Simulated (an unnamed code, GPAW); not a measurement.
# ZnCl2 (model structure) sheet: optical absorption, part 2 of 2

A sheet has no bulk dielectric constant, so the results for ZnCl2 (model structure) are given per area. The structure is a model built here, which may or may not match a known phase. The cell is first relaxed with the unnamed code.

GPAW 26.7.0; DFT, RPBE, plane-wave PAW (GPAW data sets), scalar-relativistic, RPA, optical limit.

So far: The starting structure; Relaxation.

## (3) Ground state

The self-consistent density comes first; it also tells whether there is a gap, which decides the occupations and the need for a Drude term.

This step: DFT, RPBE, plane-wave PAW (GPAW data sets), scalar-relativistic, ground state (GPAW 26.7.0).

The cell differs from the one that the last finished run ended in (c 29.223 → 18.875 Å).

The input, gs.py:

```python
from ase import Atoms
from ase.dft.bandgap import bandgap
from gpaw import GPAW, PW, FermiDirac

atoms = Atoms(['Zn', 'Cl', 'Cl'],
              cell=[[3.824533553100, 0.000000000000, 0.000000000000],
                    [0.000000000000, 3.824533553100, 0.000000000000],
                    [0.000000000000, 0.000000000000, 18.874857450000]],
              scaled_positions=[[0.000000000000, 0.000000000000, 0.500000000000],
                                [0.500000000000, 0.000000000000, 0.428750068900],
                                [0.000000000000, 0.500000000000, 0.571249931100]],
              pbc=[True, True, False])
atoms.calc = GPAW(mode=PW(500), xc='RPBE', kpts={'size': (6, 6, 1), 'gamma': True},
                  occupations=FermiDirac(0.05), maxiter=150, txt='gs.txt')
print('energy (eV)', atoms.get_potential_energy())
print('Fermi level (eV)', atoms.calc.get_fermi_level())
print('valence electrons', atoms.calc.get_number_of_electrons())
print('gap (eV)', bandgap(atoms.calc, output=None)[0])
print('direct gap (eV)', bandgap(atoms.calc, direct=True, output=None)[0])
atoms.calc.write('gs.gpw')
```

Command:

```sh
$ OMP_NUM_THREADS=1 python gs.py
```

Numbers of over 12 decimals in the logs are rounded to 6 here.

What it wrote:

```text
__  _  _
 | _ |_)|_||  |
 |__||  | ||/\| - 26.7.0

Versions:
  Python: 3.12.14
  ASE:    3.29.0
  Numpy:  2.5.5
  Scipy:  1.18.1
  Libxc:  7.0.0

Input parameters:
  mode=PW(ecut=500.0),
  kpts=MonkhorstPack(size=(6, 6, 1), gamma=True),
  maxiter=150,
  occupations=Occupations(name='fermi-dirac', width=0.05, fixmagmom=False),
  xc=XC(name='RPBE')

Diagonalizing LCAO Hamiltonian
Converting LCAO to pw mode
   .--------.
  /|        |
 * |        |
 | |        |
 | |        |
 | |        |
 | |        |
 | |        |
 | |        |
 | |        |
 | |        |
 |Cl        |
 | |        |
 Zn|        |
 | |        |
 | | Cl     |
 | |        |
 | |        |
 | |        |
 | |        |
 | |        |
 | |        |
 | |        |
 | .--------.
 |/        /
 *--------*

Atoms  # Å, Bohr magnetons
|   | symbol |        x |        y |         z |    initial magnetic moments |
| 0 |     Zn | 0.000000 | 0.000000 |  9.437429 | ( 0.0000,  0.0000,  0.0000) |
| 1 |     Cl | 1.912267 | 0.000000 |  8.092596 | ( 0.0000,  0.0000,  0.0000) |
| 2 |     Cl | 0.000000 | 1.912267 | 10.782261 | ( 0.0000,  0.0000,  0.0000) |

Unit cell  # Å
| periodic |        x |        y |         z |   lengths |    angles |
|      yes | 3.824534 | 0.000000 |  0.000000 |  3.824534 | 90.000000 |
|      yes | 0.000000 | 3.824534 |  0.000000 |  3.824534 | 90.000000 |
|       no | 0.000000 | 0.000000 | 18.874857 | 18.874857 | 90.000000 |

Number of symmetries: 8
Symmetry operations  # r_c * U_cc + t_c -> r_c
|   | kind |            matrix            |
| 0 |  E   |  1, 0, 0,  0, 1, 0,  0, 0, 1 |
| 1 |  σ   |  1, 0, 0,  0,-1, 0,  0, 0, 1 |
| 2 |  C2  |  0, 1, 0,  1, 0, 0,  0, 0,-1 |
| 3 |  S4  |  0, 1, 0, -1, 0, 0,  0, 0,-1 |
| 4 |  S4  |  0,-1, 0,  1, 0, 0,  0, 0,-1 |
| 5 |  C2  |  0,-1, 0, -1, 0, 0,  0, 0,-1 |
| 6 |  σ   | -1, 0, 0,  0, 1, 0,  0, 0, 1 |
| 7 |  C2  | -1, 0, 0,  0,-1, 0,  0, 0, 1 |

BZ-sampling:
  Number of BZ points: 36
  Number of IBZ points: 10

  Monkhorst-Pack size: [6, 6, 1]
  Monkhorst-Pack shift: [0.083333, 0.083333, 0.0]

K-points  # in reciprocal-cell coordinates
|   |                                coordinates |     weight |
| 0 | (  0.00000000,   0.00000000,   0.00000000) | 0.02777778 |
| 1 | (  0.16666667,   0.00000000,   0.00000000) | 0.11111111 |
| 2 | (  0.16666667,   0.16666667,   0.00000000) | 0.11111111 |
| 3 | (  0.33333333,   0.00000000,   0.00000000) | 0.11111111 |
| 4 | (  0.33333333,   0.16666667,   0.00000000) | 0.22222222 |
| 5 | (  0.33333333,   0.33333333,   0.00000000) | 0.11111111 |
| 6 | (  0.50000000,   0.00000000,   0.00000000) | 0.05555556 |
| 7 | (  0.50000000,   0.16666667,   0.00000000) | 0.11111111 |
| 8 | (  0.50000000,   0.33333333,   0.00000000) | 0.11111111 |
| 9 | (  0.50000000,   0.50000000,   0.00000000) | 0.02777778 |

Plane wave coefficients: 7060
Cutoff: 500.0 eV

Spin-components: 1 (collinear spins)
Bands:           17
Projectors:      16
Spin-degeneracy: 2
Datatype:        complex128

Parallelization:
  kpt:    1
  domain: 1
  band:   1

Density:
  Valence electrons: 26.0
  Components: 1
  Grid points: [20 20 98]
  Charge: 0.0  # |e|

Potential:
  Grid points: [20 20 98]

species:
  Zn:
    name:    Zinc
    id:
    Z:       30.0
    valence: 12
    core:    18
    charge:  0.0  # [|e|]
    compensation charges:
      type: gauss
      rc: 0.37  # [Å]
      lmax: 2
    cutoffs:
      filter: 2.14  # [Å]
      core: 2.28  # [Å]
    projectors
    | kind |    occ | energy [eV] | rcut [Å] |
    |   4s |  2.000 |      -5.882 |    1.286 |
    |   4p |  0.000 |      -1.115 |    1.270 |
    |   3d | 10.000 |     -10.078 |    1.180 |
    |    s |        |      21.329 |    1.286 |
    |    p |        |      26.096 |    1.270 |
    |    d |        |      17.133 |    1.180 |

    Using partial waves for Zn as LCAO basis

  Cl:
    name:    Chlorine
    id:
    Z:       17.0
    valence: 7
    core:    10
    charge:  0.0  # [|e|]
    compensation charges:
      type: gauss
      rc: 0.25  # [Å]
      lmax: 2
    cutoffs:
      filter: 1.40  # [Å]
      core: 1.49  # [Å]
    projectors
    | kind |    occ | energy [eV] | rcut [Å] |
    |   3s |  2.000 |     -20.687 |    0.794 |
    |   3p |  5.000 |      -8.572 |    0.794 |
    |    s |        |       6.524 |    0.794 |
    |    p |        |      18.639 |    0.794 |
    |    d |        |       0.000 |    0.794 |

    Using partial waves for Cl as LCAO basis

Reference energy: -73984.949555  # eV

eigensolver:
  PPCG
  Converge bands: occupied
  niter=2

density mixing:
  MSR1-Mixer
  Pratt-step length: 0.05
  Maximum mixing coefficient: 0.75
  Old densities: 10
  SVD Regularization: 0.005
  Good broyden scale: 1.0
  Trust region scale: 1.0
  Backstep threshold: 4.0
  History deletion threshold: 6.0
  Fourier metric: weight=20.0, sigma=0.015

occupation numbers:
  Fermi-Dirac:
    width: 0.0500  # eV

poisson solver:
  ecut: 4000.0  # eV

xc functional:
  name: RPBE with 2 nearest neighbor stencil

convergence criteria:
- Maximum [total energy] change in last 3 cyles: 0.0005 eV / valence electron
- Maximum integral of absolute [dens]ity change: 0.0001 electrons / valence electron
- Maximum integral of absolute [eigenst]ate change: 4e-08 eV^2 / valence electron
maximum number of iterations: 150

SCF iterations
|iter     |      energy | eigst |  dens |
|iter:   1||   -8.118677 | -0.12 |       |
|iter:   2||   -8.008886 | -1.09 | -1.20 |
|iter:   3||   -7.567734 | -0.98 | -1.25 |
|iter:   4||   -7.561892 | -2.30 | -1.72 |
|iter:   5||   -7.564154c| -3.03 | -2.21 |
|iter:   6||   -7.564921c| -3.69 | -2.63 |
|iter:   7||   -7.564984c| -4.23 | -3.36 |
|iter:   8||   -7.565001c| -4.89 | -3.67 |
|iter:   9||   -7.565002c| -5.06 | -4.36c|
|iter:  10||   -7.565002c| -5.80 | -4.78c|
|iter:  11||   -7.565002c| -6.43 | -5.46c|
|iter:  12||   -7.565002c| -6.85 | -5.92c|
|iter:  13||   -7.565002c| -7.15 | -6.53c|
|iter:  14||   -7.565002c| -7.72c| -6.68c|

Converged in 14 steps
Energy contributions relative to reference atoms: (reference = -73984.949555)

Energy contributions:
  Kinetic:          14.365645
  Coulomb:         -12.972150
  Zero:              0.016501
  External:          0.000000
  Xc:               -8.974998
  Entropy:          -0.000000
  Spinorbit:         0.000000
  ----------------------------
  Free energy:      -7.565002
  Extrapolated:     -7.565002

dipole moment: (-21.419475, -21.419475, 0.000021)  # |e|*Ang

Fermi level: -3.263
Eigenvalues  # (at kpt = [0.000, 0.000, 0.000])
| band index |      eig [eV] | occ [0-2] |
|          0 |       -19.156 |     2.000 |
|        ... |               |           |
|          5 |       -10.374 |     2.000 |
|          6 |       -10.130 |     2.000 |
|          7 |        -8.073 |     2.000 |
|          8 |        -6.832 |     2.000 |
|          9 |        -6.832 |     2.000 |
|         10 |        -6.053 |     2.000 |
|         11 |        -5.669 |     2.000 |
|         12 |        -5.669 |     2.000 |
|         13 |        -1.474 |     0.000 |
|         14 |         0.543 |     0.000 |
|         15 |         1.738 |     0.000 |
|         16 |         2.502 |     0.000 |

Gap: 4.195 eV
Transition (v -> c):
  (s=0, k=1, n=12, [0.17, 0.00, 0.00]) -> (s=0, k=0, n=13, [0.00, 0.00, 0.00])
Direct/indirect transitions are different
Direct gap: 4.195 eV
Transition at: (s=0, k=0, n=12, [0.00, 0.00, 0.00])
vacuum-level: 2.163  # V

--- standard output ---
energy (eV) -7.565002
Fermi level (eV) -3.263405
valence electrons 26.0
gap (eV) 4.195044
direct gap (eV) 4.195293
```

Read-outs, printed or worked out from the files:

- energy: -7.565 eV
- Fermi energy: -3.263 eV
- gap on the k-mesh: 4.195 eV
- direct gap on the mesh: 4.195 eV
- electrons: 26

There is a gap, 4.20 eV on this mesh (points off the mesh can give less), so no carriers' term is needed.

## (4) Bands for the response

At the fixed density, many empty bands are solved on the mesh of the response, since the spectrum sums over them.

This step: DFT, RPBE, plane-wave PAW (GPAW data sets), scalar-relativistic, bands at fixed density (GPAW 26.7.0).

The input, nscf.py:

```python
from ase.dft.bandgap import bandgap
from gpaw import GPAW, FermiDirac

calc = GPAW('gs.gpw').fixed_density(kpts={'size': (18, 18, 1), 'gamma': True}, nbands=62, convergence={'bands': 56},
                                    occupations=FermiDirac(0.001), txt='nscf.txt')
print('gap (eV)', bandgap(calc, output=None)[0])
print('direct gap (eV)', bandgap(calc, direct=True, output=None)[0])
print('top band over the Fermi level (eV)', min(calc.get_eigenvalues(kpt=k)[55] for k in range(len(calc.get_ibz_k_points()))) - calc.get_fermi_level())
calc.write('full.gpw', mode='all')
```

Command:

```sh
$ OMP_NUM_THREADS=1 python nscf.py
```

What it wrote:

```text
Diagonalizing LCAO Hamiltonian
Converting LCAO to pw mode
convergence criteria:
- Maximum integral of absolute [eigenst]ate change: 4e-08 eV^2 / valence electron
maximum number of iterations: 150

SCF iterations
|iter     |      energy | eigst |  dens |
|iter:   1||             | +3.95 |       |
|iter:   2||             | +2.64 |       |
|iter:   3||             | +2.01 |       |
|iter:   4||             | +1.39 |       |
|iter:   5||             | +0.87 |       |
|iter:   6||             | +0.03 |       |
|iter:   7||             | -0.55 |       |
|iter:   8||             | -1.33 |       |
|iter:   9||             | -1.94 |       |
|iter:  10||             | -2.65 |       |
|iter:  11||             | -3.27 |       |
|iter:  12||             | -3.93 |       |
|iter:  13||             | -4.56 |       |
|iter:  14||             | -5.20 |       |
|iter:  15||             | -5.90 |       |
|iter:  16||             | -6.55 |       |
|iter:  17||             | -7.13 |       |
|iter:  18||             | -8.13c|       |
SCF steps: 18
  __  _  _
 | _ |_)|_||  |
 |__||  | ||/\| - 26.7.0

Versions:
  Python: 3.12.14
  ASE:    3.29.0
  Numpy:  2.5.5
  Scipy:  1.18.1
  Libxc:  7.0.0

Input parameters:
  mode=PW(ecut=500.0),
  convergence={'bands': 56},
  gpts=array([20, 20, 98]),
  kpts=MonkhorstPack(size=(18, 18, 1), gamma=True),
  maxiter=150,
  nbands=62,
  occupations=Occupations(name='fermi-dirac', width=0.001, fixmagmom=False),
  parallel={},
  xc=XC(name='RPBE')

--- standard output ---
gap (eV) 4.194884
direct gap (eV) 4.195293
top band over the Fermi level (eV) 17.943105
```

## (5) Dielectric function, RPA

Local fields let the induced charge screen the field inside the cell, which as a rule lowers ε, most along directions where the density is uneven.

This step: DFT, RPBE, plane-wave PAW (GPAW data sets), scalar-relativistic, RPA, optical limit (GPAW 26.7.0).

The input, df.py:

```python
from gpaw.response.df import DielectricFunction

df = DielectricFunction('full.gpw', frequencies={'type': 'nonlinear', 'domega0': 0.03, 'omega2': 8},
                        ecut=30,
                        eta=0.05,
                        nbands=56,
                        truncation='2D',
                        txt='df.txt')
for direction in ['x', 'z']:
    df.get_polarizability(xc='RPA', direction=direction, filename=f'df_{direction}.csv')
```

Command:

```sh
$ OMP_NUM_THREADS=1 python df.py
```

What it wrote:

```text
Using integrator: PointIntegrator
NonLinearFrequencyDescriptor(from 0.000 to 35.512 eV, 418 points)
Nonperiodic BCs:  [False False  True]
Using integrator: PointIntegrator
NonLinearFrequencyDescriptor(from 0.000 to 35.512 eV, 418 points)
Nonperiodic BCs:  [False False  True]

Calculating chi0 body with:
    Ground state adapter containing:
    Number of spins: 1
    Number of kpoints: 324
    Number of irreducible kpoints: 55
    Number of completely occupied states: 13
    Number of partially occupied states: 13

    Linear response parametrization:
    q_c: [0.0, 0.0, 0.0]
    Number of frequency points: 418
    Planewave cutoff: 30.0
    Number of bands: 56
    Number of planewaves: 105
    Broadening (eta): 0.05

Integrating chi0 body.

Symmetries of q_c:
    Direct symmetries (Uq -> q): 8
    Indirect symmetries (TUq -> q): 8
In total 16 allowed symmetries.

55 groups of equivalent kpoints. 83.024691% reduction.

Integral kind: spectral function

Calculating chi0 optical extensions with:
    Ground state adapter containing:
    Number of spins: 1
    Number of kpoints: 324
    Number of irreducible kpoints: 55
    Number of completely occupied states: 13
    Number of partially occupied states: 13

    Linear response parametrization:
    Number of frequency points: 418
    Planewave cutoff: 30.0
    Number of bands: 56
    Number of planewaves: 105
    Broadening (eta): 0.05
Integrating chi0 head and wings.

Symmetries of q_c:
    Direct symmetries (Uq -> q): 8
    Indirect symmetries (TUq -> q): 8
In total 16 allowed symmetries.

55 groups of equivalent kpoints. 83.024691% reduction.

Integral kind: spectral function wings
```

Read-outs, printed or worked out from the files:

```
static polarisability along x : 0.7922 Å
```

Some rows of df_x.csv (energy; Re and Im without local fields; Re and Im with them):

```text
0.000000, 0.985950, 0.000000, 0.792188, 0.000000
0.460735, 0.989334, 0.000739, 0.794964, 0.000606
0.943989, 1.000399, 0.001565, 0.804056, 0.001288
1.451455, 1.021199, 0.002565, 0.821217, 0.002122
1.984998, 1.055313, 0.003895, 0.849564, 0.003251
2.546682, 1.109528, 0.005910, 0.895162, 0.005009
3.138794, 1.199205, 0.009705, 0.972176, 0.008449
3.763875, 1.377883, 0.022240, 1.132088, 0.020460
4.424758, 1.511001, 0.411503, 1.237833, 0.418018
5.124608, 1.555062, 0.500448, 1.189999, 0.520952
5.866977, 2.249126, 1.468357, 1.761823, 1.188484
6.655862, 0.649187, 0.624375, 0.259158, 0.551432
7.495775, 1.268198, 1.348694, 0.850309, 0.983223
8.391833, 0.979620, 1.980157, 0.749484, 1.217579
9.349861, 0.897462, 1.638164, 0.486245, 0.862557
10.376517, 0.412610, 1.834828, 0.319907, 0.983545
11.479449, -1.137840, 1.589409, -0.197668, 1.280671
12.667487, -0.543430, 0.918980, -0.237032, 0.644133
13.950874, -0.708246, 0.563920, -0.414930, 0.624353
15.341572, -0.485805, 0.423679, -0.312982, 0.362876
16.853625, -0.397291, 0.384765, -0.199223, 0.280034
```

The absorbance of the free sheet, E ∥ x has structure finer than the step of the table below, so its rows give means over 0.5 eV, whole bins alone (the curve runs from 0 to 17.9 eV). Peaks (eV: height): 6.12: 7.99, 6.49: 5.85, 8.64: 8.12, 9.82: 6.80, 10.52: 7.61, 11.48: 8.54, 13.00: 6.05.

Sum at mesh points, not converged in k; values under the direct gap are tails of Lorentzian lines. Table of absorbance of the free sheet, E ∥ x by photon energy; means over each step:

| photon energy (eV) | absorbance of the free sheet, E ∥ x (%) |
| --- | --- |
| 0.5 | 2.3e-4 |
| 1.0 | 9.0e-4 |
| 1.5 | 0.00215 |
| 2.0 | 0.00425 |
| 2.5 | 0.00780 |
| 3.0 | 0.0144 |
| 3.5 | 0.0304 |
| 4.0 | 0.233 |
| 4.5 | 1.29 |
| 5.0 | 1.51 |
| 5.5 | 2.15 |
| 6.0 | 5.57 |
| 6.5 | 3.52 |
| 7.0 | 2.72 |
| 7.5 | 4.00 |
| 8.0 | 4.56 |
| 8.5 | 6.65 |
| 9.0 | 4.58 |
| 9.5 | 5.72 |
| 10.0 | 6.11 |
| 10.5 | 6.79 |
| 11.0 | 6.77 |
| 11.5 | 7.70 |
| 12.0 | 5.20 |
| 12.5 | 5.02 |
| 13.0 | 5.45 |
| 13.5 | 5.83 |
| 14.0 | 5.04 |
| 14.5 | 4.63 |
| 15.0 | 3.70 |
| 15.5 | 3.25 |
| 16.0 | 3.02 |
| 16.5 | 3.22 |
| 17.0 | 2.92 |
| 17.5 | 3.25 |

The Im polarisability per area has structure finer than the step of the table below, so its rows give means over 0.5 eV, whole bins alone (the curve runs from 0 to 17.9 eV). Peaks (eV: height): E ∥ x 6.12: 2.23, 6.49: 1.50, 6.99: 0.847, 8.64: 1.61, 11.48: 1.28; E ∥ z 12.10: 0.241, 13.77: 0.405, 14.49: 0.390, 16.23: 0.432, 17.72: 0.444.

Sum at mesh points, not converged in k; values under the direct gap are tails of Lorentzian lines. Table of Im polarisability per area by photon energy; means over each step:

| photon energy (eV) | E ∥ x (Å) | E ∥ z (Å) |
| --- | --- | --- |
| 0.5 | 6.6e-4 | 6.6e-5 |
| 1.0 | 0.00138 | 1.4e-4 |
| 1.5 | 0.00222 | 2.1e-4 |
| 2.0 | 0.00331 | 3.0e-4 |
| 2.5 | 0.00487 | 4.0e-4 |
| 3.0 | 0.00749 | 5.4e-4 |
| 3.5 | 0.0135 | 7.5e-4 |
| 4.0 | 0.0891 | 0.00124 |
| 4.5 | 0.455 | 0.00885 |
| 5.0 | 0.483 | 0.0271 |
| 5.5 | 0.627 | 0.0327 |
| 6.0 | 1.55 | 0.0514 |
| 6.5 | 0.889 | 0.0601 |
| 7.0 | 0.629 | 0.0558 |
| 7.5 | 0.872 | 0.0428 |
| 8.0 | 0.938 | 0.0493 |
| 8.5 | 1.32 | 0.0699 |
| 9.0 | 0.840 | 0.107 |
| 9.5 | 1.00 | 0.0888 |
| 10.0 | 1.02 | 0.116 |
| 10.5 | 1.09 | 0.111 |
| 11.0 | 1.04 | 0.118 |
| 11.5 | 1.14 | 0.134 |
| 12.0 | 0.721 | 0.199 |
| 12.5 | 0.665 | 0.161 |
| 13.0 | 0.697 | 0.218 |
| 13.5 | 0.721 | 0.315 |
| 14.0 | 0.597 | 0.358 |
| 14.5 | 0.526 | 0.354 |
| 15.0 | 0.403 | 0.297 |
| 15.5 | 0.341 | 0.298 |
| 16.0 | 0.306 | 0.381 |
| 16.5 | 0.317 | 0.412 |
| 17.0 | 0.278 | 0.411 |
| 17.5 | 0.301 | 0.403 |

## (6) Summary of results

* static polarisability along x: 0.792 Å

**Reading.** At this level (RPBE, RPA) the ZnCl2 sheet has a static in-plane polarisability of 0.79 Å and absorbs 0.0 % of green light at normal incidence. On the mesh the gap is 4.19 eV and the least direct gap 4.20 eV. Excitons and phonon-assisted transitions are missing; RPBE gaps are as a rule too small, which pulls the onset down and the polarisability up. The curves end at 18 eV, about where the summed bands run out. GPAW gives the polarisability directly, with the Coulomb interaction cut off across the sheet. In this version of GPAW the matrix elements of the optical limit are incomplete, which can lower ε − 1 by up to a tenth where first-row anions or d states rule, and shift it by more in d metals. The sum runs over mesh points 0.09 Å⁻¹ apart with no interpolation, so peaks are partly noise of the mesh and static values carry its error.

[Machine, clock and banner lines and Python warnings are left out of the logs.]

[Logs are printed without paths, hosts, clocks, repeated set-up lines and the standing remarks that a program may print on its own settings, such as how far it seeks lower states.]

[Hosts, paths, dates, database ids (printed as entryN), source tags and the programs' standing remarks are cut or masked in the printed files.]
